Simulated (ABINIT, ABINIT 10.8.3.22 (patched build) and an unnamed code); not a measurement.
## Do two plane-wave codes agree on NaMgF3 (Pm-3m)?

At matched settings, how closely do two programs agree for NaMgF3 (Pm-3m)?

Main program and level: ABINIT 10.8.3.22 (patched build) and the unnamed code; LDA and many-body steps on it, plane waves.

### Step 1. The starting structure

The structure is cubic, space group Pm-3m (No. 221). Conventional cell: a = 3.951 Å, b = 3.951 Å, c = 3.951 Å, α = 90.00°, β = 90.00°, γ = 90.00°. Nearest to Na lie 12 F at 2.79 Å. Nearest to Mg lie 6 F at 1.98 Å. Nearest to F lie 2 Mg at 1.98 Å and 4 Na at 2.79 Å. Farther neighbours and most contacts between anions are not listed.

Coordinates:

```cif
data_structure
_symmetry_space_group_name_H-M 'P 1'
_symmetry_Int_Tables_number 1
_cell_length_a 3.9508
_cell_length_b 3.9508
_cell_length_c 3.9508
_cell_angle_alpha 90.000
_cell_angle_beta 90.000
_cell_angle_gamma 90.000
_cell_volume 61.67
loop_
_atom_site_label
_atom_site_type_symbol
_atom_site_fract_x
_atom_site_fract_y
_atom_site_fract_z
_atom_site_occupancy
Na1 Na 0.00000 0.00000 0.00000 1
Mg2 Mg 0.50000 0.50000 0.50000 1
F3 F 0.50000 0.50000 0.00000 1
F4 F 0.50000 0.00000 0.50000 1
F5 F 0.00000 0.50000 0.50000 1
```

The cell and positions are those that the Materials Project relaxed with its own functionals (PBE, PBE+U or r2SCAN), kept fixed.

### Step 2. Empty states on the mesh, 2×2×2 mesh, 132 bands

This step: ABINIT 10.8.3.22 (patched build); DFT, LDA, plane waves, norm-conserving pseudopotentials.

The sums over transitions need many empty states on a uniform mesh; this step solves for them.

Contents of run.abi:

```
acell 3*1.0 Angstrom
rprim 
  3.950839000000 0.000000000000 0.000000000000
  0.000000000000 3.950839000000 0.000000000000
  0.000000000000 0.000000000000 3.950839000000
ntypat 3
znucl 11 12 9
natom 5
typat 1 2 3 3 3
xred 
  0.000000000000 0.000000000000 0.000000000000
  0.500000000000 0.500000000000 0.500000000000
  0.500000000000 0.500000000000 0.000000000000
  0.500000000000 0.000000000000 0.500000000000
  0.000000000000 0.500000000000 0.500000000000
pp_dirpath "pseudos"
pseudos "Na.upf, Mg.upf, F.upf"
ecut 38
ngkpt 2 2 2
nshiftk 1
shiftk 0 0 0
kptopt 1
chksymbreak 0
iscf -2
irdden 1
istwfk *1
nband 132
nbdbuf 12
tolwfr 1e-09
nstep 60
prtvol 0
indata_prefix "in"
outdata_prefix "out"
tmpdata_prefix "tmp"
```

Launch:

```console
> abinit run.abi > log
```

Numbers of over 12 decimals in the logs are rounded to 6 here.

The log of the run:

```text
.Version 10.8.3.22 of ABINIT. v10.8.2 released Aug 2026.

 Symmetries : space group Pm -3 m (#221); Bravais cP (primitive cubic)
[... echo of the input left out ...]
== DATASET  1 ==================================================================
-   mpi_nproc: 1, omp_nthreads: -1 (-1 if OMP is not activated)

--- !DatasetInfo
iteration_state: {dtset: 1, }
dimensions: {natom: 5, nkpt: 4, mband: 132, nsppol: 1, nspinor: 1, nspden: 1, mpw: 4700, }
cutoff_energies: {ecut:  38.0, pawecutdg:  -1.0, }
[...]
2.71947    2.71947    2.86449    2.90233    2.90233    2.90233    2.95833    2.95833
   2.95833    2.99764    3.00789    3.00789    3.00789    3.01231    3.01231    3.01231
   3.02216    3.02216    3.03758    3.03758
 prteigrs : prtvol=0 or 1, do not print more k-points.

== END DATASET(S) ==============================================================
================================================================================

 -outvars: echo values of variables after computation  --------
            nband         132
             nkpt           4
          spgroup         221
 [... the other variables as echoed above ...]

 Calculation completed.
```

Run time: 54 s. Hardware: 1 MPI rank of Arm Neoverse V2, shared host; peak memory 0.11 GiB.

This step gave:

| Property | Result |
| --- | --- |
| gap | 5.650 eV |
| k of the valence top | 0.5, 0.5, 0.5 |
| k of the conduction bottom | 0, 0, 0 |
| least direct gap | 6.107 eV |
| k points computed | 4 |
| lowest point of the top converged band, above the valence top | 76.8599 eV |

On this mesh the gap is 5.650 eV.

The density comes from a self-consistent run that is not shown.

### Step 3. Screening, 2×2×2 mesh, 60 bands, screening to 114.3 eV

The RPA dielectric matrix is built and inverted for each q.

This step: RPA screening on LDA, plane waves, norm-conserving pseudopotentials.

run.abi, as its differences from that of step 2:

```diff
@@ -23,10 +23,11 @@
 chksymbreak 0
-iscf -2
-irdden 1
 istwfk *1
-nband 132
-nbdbuf 12
-tolwfr 1e-09
-nstep 60
-prtvol 0
+occopt 1
+irdwfk 1
+optdriver 3
+nband 60
+ecuteps 4.2
+inclvkb 2
+awtr 1
+symchi 1
 indata_prefix "in"
```

Launch:

```console
> abinit run.abi > log
```

The log of the run:

```text
.Version 10.8.3.22 of ABINIT. v10.8.2 released Aug 2026.

 Symmetries : space group Pm -3 m (#221); Bravais cP (primitive cubic)
[... echo of the input left out ...]
== DATASET  1 ==================================================================
-   mpi_nproc: 1, omp_nthreads: -1 (-1 if OMP is not activated)

--- !DatasetInfo
iteration_state: {dtset: 1, }
dimensions: {natom: 5, nkpt: 4, mband: 60, nsppol: 1, nspinor: 1, nspden: 1, mpw: 4700, }
cutoff_energies: {ecut:  38.0, pawecutdg:  -1.0, }
electrons: {nelect:   4.00000000E+01, charge:   0.00000000E+00, occopt:   1.00000000E+00, tsmear:   1.00000000E-02, }

 SCREENING: Calculation of the susceptibility and dielectric matrices

 Based on a program developped by R.W. Godby, V. Olevano, G. Onida, and L. Reining.
 Incorporated in ABINIT by V. Olevano, G.-M. Rignanese, and M. Torrent.
.Using double precision arithmetic ; gwpc =  8

[... cell and pseudopotentials left out ...]
--------------------------------------------------------------------------------

 ==== K-mesh for the wavefunctions ====
 Number of points in the irreducible wedge :     4
[... list of points left out ...]
 Together with 48 symmetry operations and time-reversal symmetry
 yields     8 points in the full Brillouin Zone.

 ==== Q-mesh for the screening function ====
 Number of points in the irreducible wedge :     4
[... list of points left out ...]
 Together with 48 symmetry operations and time-reversal symmetry
 yields     8 points in the full Brillouin Zone.

 setmesh: FFT mesh size selected  =    27x   27x   27
          total number of points  =        19683

 vcoul_init : cutoff-mode = AUXILIARY_FUNCTION
 q-points for optical limit:   1
     1)      0.000010    0.000020    0.000030

- screening: taking advantage of time-reversal symmetry
- Maximum band index for partially occupied states nbvw = 20
- Remaining bands to be divided among processors   nbcw = 40
- Number of bands treated by each node ~40

 Number of electrons calculated from density =   40.0000; Expected =   40.0000
 average of density, n =  0.096116
 r_s =    1.3543
 omega_plasma =   29.9057 [eV]

 calculating chi0 at frequencies [eV] :
  1    0.000000E+00    0.000000E+00
  2    0.000000E+00    2.990565E+01

--------------------------------------------------------------------------------
  q-point number  1        q = ( 0.000000, 0.000000, 0.000000) [r.l.u.]
--------------------------------------------------------------------------------
[... chi0 elements left out ...]
 For q-point:  0.000010 0.000020 0.000030
  dielectric constant =   1.9437
  dielectric constant without local fields =   2.0265

  Average fulfillment of the sum rule on Im[epsilon] for q-point    1 :     26.26  [%]
[... wings left out ...]
  q-point number  2        q = ( 0.500000, 0.000000, 0.000000) [r.l.u.]
--------------------------------------------------------------------------------
[... chi0 elements left out ...]
  Average fulfillment of the sum rule on Im[epsilon] for q-point    2 :     33.29  [%]

 [... 2 further q-points ...]
```

It took 11 s on 1 MPI rank; peak memory 0.21 GiB.

This step gave:

```yaml
eps_infinity_with_local_fields_on_this_mesh_along_the_program_s_q_direction: 1.944
the_same_without_local_fields: 2.026
plasma_frequency: 29.91 eV
plane_waves_in_the_screening_matrix: 171
```

Local fields lower ε∞ by 4 %. On a Γ-centred mesh this coarse the value itself is usually too large, while a short band sum pulls it down.

### Step 4. ABINIT, norm-conserving, Godby-Needs plasmon pole

The self-energy is evaluated for the states that the input lists, and the levels follow from it, in one-shot runs by the linearised quasiparticle equation.

This step: G0W0 on LDA, plane waves, norm-conserving pseudopotentials.

run.abi, as its differences from that of step 3:

```diff
@@ -26,8 +26,17 @@
 irdwfk 1
-optdriver 3
+optdriver 4
 nband 60
+gwcalctyp 0
+ecutsigx 38
+symsigma 1
+nkptgw 2
+kptgw 
+  0.5000000000 0.5000000000 0.5000000000
+  0.0000000000 0.0000000000 0.0000000000
+bdgw 
+  18 24
+  18 22
 ecuteps 4.2
-inclvkb 2
-awtr 1
-symchi 1
+irdscr 1
+ppmodel 1
 indata_prefix "in"
```

Launch:

```console
> abinit run.abi > log
```

The log of the run:

```text
.Version 10.8.3.22 of ABINIT. v10.8.2 released Aug 2026.

 Symmetries : space group Pm -3 m (#221); Bravais cP (primitive cubic)
[... echo of the input left out ...]
== DATASET  1 ==================================================================
-   mpi_nproc: 1, omp_nthreads: -1 (-1 if OMP is not activated)

--- !DatasetInfo
iteration_state: {dtset: 1, }
dimensions: {natom: 5, nkpt: 4, mband: 60, nsppol: 1, nspinor: 1, nspden: 1, mpw: 4700, }
cutoff_energies: {ecut:  38.0, pawecutdg:  -1.0, }
electrons: {nelect:   4.00000000E+01, charge:   0.00000000E+00, occopt:   1.00000000E+00, tsmear:   1.00000000E-02, }

 SIGMA: Calculation of the GW corrections

 Based on a program developped by R.W. Godby, V. Olevano, G. Onida, and L. Reining.
 Incorporated in ABINIT by V. Olevano, G.-M. Rignanese, and M. Torrent.
.Using double precision arithmetic ; gwpc =  8

[... cell and pseudopotentials left out ...]
--------------------------------------------------------------------------------

 ==== K-mesh for the wavefunctions ====
 Number of points in the irreducible wedge :     4
[... list of points left out ...]
 Together with 48 symmetry operations and time-reversal symmetry
 yields     8 points in the full Brillouin Zone.

 ==== Q-mesh for screening function ====
 Number of points in the irreducible wedge :     4
[... list of points left out ...]
 Together with 48 symmetry operations and time-reversal symmetry
 yields     8 points in the full Brillouin Zone.

 vcoul_init : cutoff-mode = AUXILIARY_FUNCTION
 q-points for optical limit:   1
     1)      0.000010    0.000020    0.000030
 setmesh: FFT mesh size selected  =    45x   45x   45
          total number of points  =        91125

 Number of electrons calculated from density =   40.0000; Expected =   40.0000
 average of density, n =  0.096116
 r_s =    1.3543
 omega_plasma =   29.9057 [eV]

 === KS Band Gaps ===
  >>>> For spin  1
   Minimum direct gap =   6.1069 [eV], located at k-point      :   0.0000  0.0000  0.0000
   Fundamental gap    =   5.6505 [eV], Top of valence bands at :   0.5000  0.5000  0.5000
                                       Bottom of conduction at :   0.0000  0.0000  0.0000
 SIGMA fundamental parameters:
 PLASMON POLE MODEL  1
 number of plane-waves for SigmaX                 4697
 number of plane-waves for SigmaC and W            171
 number of plane-waves for wavefunctions          4697
 number of bands                                    60
 number of independent spin polarizations            1
 number of spinorial components                      1
 number of k-points in IBZ                           4
 number of q-points in IBZ                           4
 number of symmetry operations                      48
 number of k-points in BZ                            8
 number of q-points in BZ                            8
 number of frequencies for dSigma/dE                 9
 frequency step for dSigma/dE [eV]                0.25
 number of omega for Sigma on real axis              0
 max omega for Sigma on real axis  [eV]           0.00
 zcut for avoiding poles [eV]                     0.10

 EPSILON^-1 parameters (SCR file):
 dimension of the eps^-1 matrix on file            171
 dimension of the eps^-1 matrix used               171
 number of plane-waves for wavefunctions          4697
 number of bands                                    60
 number of q-points in IBZ                           4
 number of frequencies                               2
 number of real frequencies                          1
 number of imag frequencies                          1

 matrix elements of self-energy operator (all in [eV])

 Perturbative Calculation

--- !SelfEnergy_ee
iteration_state: {dtset: 1, }
kpoint     : [   0.500,    0.500,    0.500, ]
spin       : 1
KS_gap     :    9.965
QP_gap     :   14.701
Delta_QP_KS:    4.736
data: !SigmaeeData |
     Band     E0 <VxcDFT>   SigX SigC(E0)      Z dSigC/dE  Sig(E)    E-E0       E
       18  -1.120 -22.707 -30.255   4.935   0.821  -0.217 -24.854  -2.147  -3.267
       19  -1.120 -22.707 -30.255   4.935   0.821  -0.217 -24.854  -2.147  -3.267
       20  -1.120 -22.707 -30.255   4.935   0.821  -0.217 -24.854  -2.147  -3.267
       21   8.845  -8.476  -3.052  -2.566   0.906  -0.104  -5.887   2.589  11.434
       22  11.369 -10.675  -4.721  -2.708   0.895  -0.117  -7.770   2.905  14.274
       23  11.369 -10.675  -4.721  -2.708   0.895  -0.117  -7.770   2.905  14.274
[...]
--- !SelfEnergy_ee
iteration_state: {dtset: 1, }
kpoint     : [   0.000,    0.000,    0.000, ]
spin       : 1
KS_gap     :    6.107
QP_gap     :   10.615
Delta_QP_KS:    4.508
data: !SigmaeeData |
     Band     E0 <VxcDFT>   SigX SigC(E0)      Z dSigC/dE  Sig(E)    E-E0       E
[...]
20  -1.576 -22.397 -29.913   4.860   0.823  -0.215 -24.583  -2.186  -3.763
       21   4.530 -10.163  -5.208  -2.377   0.901  -0.110  -7.840   2.322   6.853
       22  11.776 -12.005  -5.502  -2.811   0.897  -0.115  -8.695   3.310  15.086

== END DATASET(S) ==============================================================
================================================================================

 -outvars: echo values of variables after computation  --------
           etotal      0.0000000000E+00
            nband          60
             nkpt           4
          spgroup         221
 [... the other variables as echoed above ...]

 Calculation completed.
```

It took 6.5 s on 1 MPI rank; peak memory 0.25 GiB.

This step gave:

- G0W0 gap on the points computed: 10.12 eV
- starting gap on the mesh: 5.650 eV
- k of the valence top: 0.5, 0.5, 0.5
- k of the conduction bottom: 0, 0, 0
- Z at the valence top: 0.821
- Z at the conduction bottom: 0.901
- least direct G0W0 gap on the computed points: 10.62 eV

The gap on the mesh goes from 5.65 eV to 10.12 eV, a correction of +4.47 eV.

### Step 5. Screening, 2×2×2 mesh, 60 bands, screening to 114.3 eV

This step: RPA screening on LDA, plane waves, norm-conserving pseudopotentials.

run.abi, as its differences from that of step 4:

```diff
@@ -26,17 +26,14 @@
 irdwfk 1
-optdriver 4
+optdriver 3
 nband 60
-gwcalctyp 0
-ecutsigx 38
-symsigma 1
-nkptgw 2
-kptgw 
-  0.5000000000 0.5000000000 0.5000000000
-  0.0000000000 0.0000000000 0.0000000000
-bdgw 
-  18 24
-  18 22
 ecuteps 4.2
-irdscr 1
-ppmodel 1
+inclvkb 2
+awtr 1
+symchi 1
+gwcalctyp 2
+nfreqre 16
+freqremax 40 eV
+nfreqim 8
+spmeth 1
+nomegasf 120
 indata_prefix "in"
```

Launch:

```console
> abinit run.abi > log
```

The log of the run:

```text
.Version 10.8.3.22 of ABINIT. v10.8.2 released Aug 2026.

 Symmetries : space group Pm -3 m (#221); Bravais cP (primitive cubic)
[... echo of the input left out ...]
== DATASET  1 ==================================================================
-   mpi_nproc: 1, omp_nthreads: -1 (-1 if OMP is not activated)

--- !DatasetInfo
iteration_state: {dtset: 1, }
dimensions: {natom: 5, nkpt: 4, mband: 60, nsppol: 1, nspinor: 1, nspden: 1, mpw: 4700, }
cutoff_energies: {ecut:  38.0, pawecutdg:  -1.0, }
electrons: {nelect:   4.00000000E+01, charge:   0.00000000E+00, occopt:   1.00000000E+00, tsmear:   1.00000000E-02, }

 SCREENING: Calculation of the susceptibility and dielectric matrices

 Based on a program developped by R.W. Godby, V. Olevano, G. Onida, and L. Reining.
 Incorporated in ABINIT by V. Olevano, G.-M. Rignanese, and M. Torrent.
.Using double precision arithmetic ; gwpc =  8

[... cell and pseudopotentials left out ...]
--------------------------------------------------------------------------------

 ==== K-mesh for the wavefunctions ====
 Number of points in the irreducible wedge :     4
[... list of points left out ...]
 Together with 48 symmetry operations and time-reversal symmetry
 yields     8 points in the full Brillouin Zone.

 ==== Q-mesh for the screening function ====
 Number of points in the irreducible wedge :     4
[... list of points left out ...]
 Together with 48 symmetry operations and time-reversal symmetry
 yields     8 points in the full Brillouin Zone.

 setmesh: FFT mesh size selected  =    27x   27x   27
          total number of points  =        19683

 vcoul_init : cutoff-mode = AUXILIARY_FUNCTION
 q-points for optical limit:   1
     1)      0.000010    0.000020    0.000030

- screening: taking advantage of time-reversal symmetry
- Maximum band index for partially occupied states nbvw = 20
- Remaining bands to be divided among processors   nbcw = 40
- Number of bands treated by each node ~40

 Number of electrons calculated from density =   40.0000; Expected =   40.0000
 average of density, n =  0.096116
 r_s =    1.3543
 omega_plasma =   29.9057 [eV]

 calculating chi0 at frequencies [eV] :
  1    0.000000E+00    0.000000E+00
  2    2.666667E+00    0.000000E+00
  3    5.333333E+00    0.000000E+00
[...]
23    0.000000E+00    7.616449E+01
 24    0.000000E+00    1.072404E+02

--------------------------------------------------------------------------------
  q-point number  1        q = ( 0.000000, 0.000000, 0.000000) [r.l.u.]
--------------------------------------------------------------------------------
[... chi0 elements left out ...]
  [... further frequencies ...]

 No. of calculated frequencies >  15, stop printing
 For q-point:  0.000010 0.000020 0.000030
  dielectric constant =   1.9453
  dielectric constant without local fields =   2.0282

  Average fulfillment of the sum rule on Im[epsilon] for q-point    1 :     26.26  [%]
[... wings left out ...]
  q-point number  2        q = ( 0.500000, 0.000000, 0.000000) [r.l.u.]
--------------------------------------------------------------------------------
[... chi0 elements left out ...]
  [... further frequencies ...]

 No. of calculated frequencies >  15, stop printing
  Average fulfillment of the sum rule on Im[epsilon] for q-point    2 :     33.29  [%]

 [... 2 further q-points ...]
```

Wall time 13 s (1 MPI rank); peak memory 0.24 GiB.

Numbers from this step:

| Property | Result |
| --- | --- |
| ε∞ with local fields, on this mesh, along the program's q direction | 1.945 |
| the same without local fields | 2.028 |
| plasma frequency | 29.91 eV |
| plane waves in the screening matrix | 171 |

(Part 1 of 2 ends here.)

[Paths, hosts, dates, memory and timing lines, banners, echoed tables and standing remarks are left out of the program output.]

[Logs are printed without paths, hosts, clocks, repeated set-up lines and the standing remarks that a program may print on its own settings, such as how far it seeks lower states.]

[Runs of the session that timed out or met a known fault of the program may be left out.]

[Hosts, paths, dates, database ids (printed as entryN), source tags and the programs' standing remarks are cut or masked in the printed files.]

[G0W0 gaps are taken among the corrected bands and points alone; a level outside them can change the order at an edge.]

[Where the unnamed code stands beside ABINIT at settings called matched, ABINIT's density can come from a denser mesh and the files from another edition; pairs whose starting gaps differed by over 0.03 eV were left out, so agreement reads better than it is.]
